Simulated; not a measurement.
# How many bands does the GW gap of ZrO2 (P4_2/nmc) need?, part 2 of 2

How do accuracy and time trade against each other in G0W0 on ZrO2 (P4_2/nmc)?

G0W0 on PBE, plane waves, PAW; PAW set soft_1. Known limits of the many-body steps: not at the basis limit; no spin-orbit coupling; coarse k mesh.

So far. Step 4 (530 empty bands, screening to 230 eV): Against the run with 6×6×4 mesh, 246 empty bands, screening to 138 eV, PAW set soft_1 files, the gap moves by +0.09 eV. Step 5 (Changing the k mesh: 4×4×2 mesh, 246 empty bands …): Against the run with 6×6×4 mesh, 246 empty bands, screening to 138 eV, PAW set soft_1 files, the gap moves by −0.012 eV. A band edge is found at another k point on this mesh.

## Step 6: Changing the frequency model: 6×6×4 mesh, 246 empty bands, screening to 138 eV, plasmon pole, PAW set soft_1 files

A plasmon pole stands in for the full frequency dependence of the screening; this run shows what that costs in accuracy.

input.yaml reads:

```yaml
crystal:
  lattice:
    - [3.5961, 0.0, 0.0]
    - [0.0, 3.5961, 0.0]
    - [0.0, 0.0, 5.177]
  atoms:
    - { symbol: Zr, position: [0.0, 0.0, 0.0] }
    - { symbol: Zr, position: [0.5, 0.5, 0.5] }
    - { symbol: O, position: [0.0, 0.5, 0.203] }
    - { symbol: O, position: [0.0, 0.5, 0.703] }
    - { symbol: O, position: [0.5, 0.0, 0.297] }
    - { symbol: O, position: [0.5, 0.0, 0.797] }
kpoints:
  mp_grid: { grid: [6, 6, 4] }
hamiltonian:
  xc: pbe
  pseudopotentials: { kind: paw, paw: { folder: soft_1 } }
scf:
  occupations: { method: fixed }
gw:
  n_empty_bands: 246
  ecut_chi: 138
  qp_bands: [v2, c2]
  qp_kpoints: band_edges
  screening: { model: godby_needs }
```

The run is started by

```
> dft run input.yaml --threads 3 --pin off --max-ram 92160MiB --backend cuda --events-out ev --progress --plain --runs-dir out --devices 1 --max-vram 13GiB
```

Numbers of over 12 decimals in the logs are rounded to 6 here.

Log:

```text
GPUs: using 1 of 1 available (devices: 1).
[...]
GPU FFT provider: cuFFT
GPU libraries: cuBLAS 13.8.2, cuFFT 12.4.0, cuSOLVER 12.3.4
Crystal: 6 atoms, lattice volume = 66.949 Å³
Basis set: ecut = 420 eV, 1297 PW (Γ)
Bands: 30, of which v1, the nominal top of the filled ones, is band 24 counted from 1 (23 counted from 0)
Symmetry: 16 space group operations
[...]
k-points: 30 of 144
[...]
1    26     16.0377   -11.3616    -5.0470   -17.4059  0.8246    17.0390    17.0351  root
[...]
29    23     11.2334   -26.1837     4.4831   -21.2630  0.7877    10.7949    10.7958  root
    29    24     11.2334   -26.1837     4.4831   -21.2630  0.7877    10.7949    10.7958  root
    29    25     16.4407   -11.4270    -5.6992   -18.2860  0.8241    17.6072    17.6005  root
    29    26     16.4407   -11.4270    -5.6992   -18.2860  0.8241    17.6072    17.6005  root
[key lines of the parts left out:]
SCF converged after 7 iterations
Free energy (F): -10647.875938 eV
Fermi energy:    11.253688 eV
```

It took 64 s on 1 × NVIDIA H100 80GB HBM3 (shared by 6 runs) with 3 threads of AMD EPYC 7R13 (Zen 3), shared host; peak memory 2.1 GiB; 2 min of CPU time.

Numbers from this step:

```yaml
bands_summed: 270
plasmon_pole_fit_frequency: 31.44 eV
rpa_eps_infinity_on_this_mesh_eigenvalues: 4.947, 5.511, 5.511
plane_waves_in_the_screening_matrix: 237
g0w0_gap_on_the_mesh: 5.472 eV
k_of_the_valence_top: 0.1667, 0.1667, 0
k_of_the_conduction_bottom: 0, 0, 0
starting_gap_on_the_mesh: 4.034 eV
least_direct_g0w0_gap_on_the_computed_points: 5.587 eV
```

Against the run with 6×6×4 mesh, 246 empty bands, screening to 138 eV, PAW set soft_1 files, the gap moves by −0.03 eV.

## Step 7: Changing the files: 6×6×4 mesh, 246 empty bands, screening to 138 eV, hard PAW files

Other atomic data (hard PAW) test the pseudisation: the cutoff goes from 420 to 930 eV, with the same valence electrons.

This step: G0W0 on PBE, plane waves, PAW.

input.yaml: that of step 6 with these lines changed.

```diff
@@ -16,3 +16,3 @@
   xc: pbe
-  pseudopotentials: { kind: paw, paw: { folder: soft_1 } }
+  pseudopotentials: { kind: paw, source: dft }
 scf:
@@ -24,2 +24,2 @@
   qp_kpoints: band_edges
-  screening: { model: godby_needs }
+  screening: { model: contour_deformation }
```

Log:

```text
GPUs: using 1 of 1 available (devices: 1).
[...]
GPU FFT provider: cuFFT
GPU libraries: cuBLAS 13.8.2, cuFFT 12.4.0, cuSOLVER 12.3.4
Crystal: 6 atoms, lattice volume = 66.949 Å³
Basis set: ecut = 930 eV, 4265 PW (Γ)
Bands: 30, of which v1, the nominal top of the filled ones, is band 24 counted from 1 (23 counted from 0)
Symmetry: 16 space group operations
[...]
k-points: 30 of 144
[...]
1    26     15.9930   -11.3517    -5.1291   -17.3966  0.7928    16.9182    16.9088  root
[...]
29    23     11.1903   -26.1806     4.3954   -21.2588  0.7607    10.6608    10.6639  root
    29    24     11.1903   -26.1806     4.3954   -21.2588  0.7607    10.6608    10.6639  root
    29    25     16.4009   -11.4214    -5.8079   -18.2799  0.7841    17.4666    17.4515  root
    29    26     16.4009   -11.4214    -5.8079   -18.2799  0.7841    17.4666    17.4515  root
[key lines of the parts left out:]
SCF converged after 8 iterations
Free energy (F): -10649.101812 eV
Fermi energy:    11.213042 eV
```

Elapsed: 85 s, on 1 × NVIDIA H100 80GB HBM3 (shared by 6 runs) with 3 threads; peak memory 2 GiB.

Numbers from this step:

```
bands summed                                 : 270
RPA ε∞ on this mesh (eigenvalues)            : 4.948, 5.512, 5.512
plane waves in the screening matrix          : 237
G0W0 gap on the mesh                         : 5.508 eV
k of the valence top                         : 0.1667, 0.1667, 0
k of the conduction bottom                   : 0, 0, 0
starting gap on the mesh                     : 4.027 eV
least direct G0W0 gap on the computed points : 5.620 eV
```

Against the run with 6×6×4 mesh, 246 empty bands, screening to 138 eV, PAW set soft_1 files, the gap moves by +0.006 eV.

## Step 8: Convergence and cost

Times are wall times on 1 × NVIDIA H100 80GB HBM3 (shared by 6 runs) with 3 threads of AMD EPYC 7R13 (Zen 3), shared host. The host was busy with other work, so they are no guide to cost.

```
 mesh           files            frequency  bands summed  cutoff (eV)  start (eV)  G0W0 (eV)     time  host memory (GiB)
6×6×4  PAW set soft_1  contour deformation           111           69       4.034      5.464     39 s                1.2
6×6×4  PAW set soft_1  contour deformation           270          138       4.034      5.503     44 s                1.5
6×6×4  PAW set soft_1  contour deformation           554          230       4.034      5.593  1.9 min                2.6
4×4×2  PAW set soft_1  contour deformation           270          138       4.026      5.491     17 s                1.2
6×6×4  PAW set soft_1         plasmon pole           270          138       4.034      5.472     64 s                2.1
6×6×4        hard PAW  contour deformation           270          138       4.027      5.508     85 s                2.0
```

The parts of the quasiparticle energy at the two band edges (eV; QP = start + Σx + Σc − Vxc):

```
      run               edge  start      Σx     Σc     Vxc     Z     QP
111 bands        valence top  11.23  -26.18   4.79  -21.26  0.77  11.10
111 bands  conduction bottom  15.29  -10.60  -5.08  -16.95  0.81  16.56
270 bands        valence top  11.25  -26.44   4.58  -21.34  0.76  10.73
270 bands  conduction bottom  15.29  -10.60  -5.40  -16.95  0.80  16.24
554 bands        valence top  11.25  -26.44   4.35  -21.34  0.75  10.50
554 bands  conduction bottom  15.29  -10.60  -5.54  -16.95  0.80  16.10
```

 Where G0W0 reorders the edges (111 bands), the two states listed lie further apart at the start than the starting gap.

## Step 9: Outcome

- 111 bands, 69 eV: 5.464 eV
- 270 bands, 138 eV: 5.503 eV
- 554 bands, 230 eV: 5.593 eV
- estimated limit in bands and cutoff: 5.68 eV
- mesh and start: 6×6×4, PBE

A line in one over the bands through the two highest rungs gives 5.68 eV, +0.09 eV from the top rung; the pair below can't check it, so it is rough. The rungs stand 0.21 eV (111 bands), 0.18 eV (270 bands) and 0.09 eV (554 bands) from it. From 111 to 554 bands the gap moves by +0.13 eV while the time grows 2.9-fold. On the 4×4×2 mesh in place of 6×6×4 the gap differs by −0.01 eV, of which −0.01 eV is already in the start. The plasmon-pole model gives −0.03 eV against contour deformation, 2 % of the correction, and saved no time in this program. Hard PAW files move the gap by +0.01 eV at equal bands and cutoff, −0.01 eV of it in the start. The many-body steps are scalar-relativistic: spin-orbit coupling is not in them.

[Paths, hosts, dates, memory and timing lines, banners, echoed tables and standing remarks are left out of the program output.]

[Logs are printed without paths, hosts, clocks, repeated set-up lines and the standing remarks that a program may print on its own settings, such as how far it seeks lower states.]

[Runs of the session that timed out or met a known fault of the program may be left out.]

[Cells called generated may have been cut or substituted from an entry of the Crystallography Open Database or the Materials Project.]

[Hosts, paths, dates, database ids (printed as entryN), source tags and the programs' standing remarks are cut or masked in the printed files.]
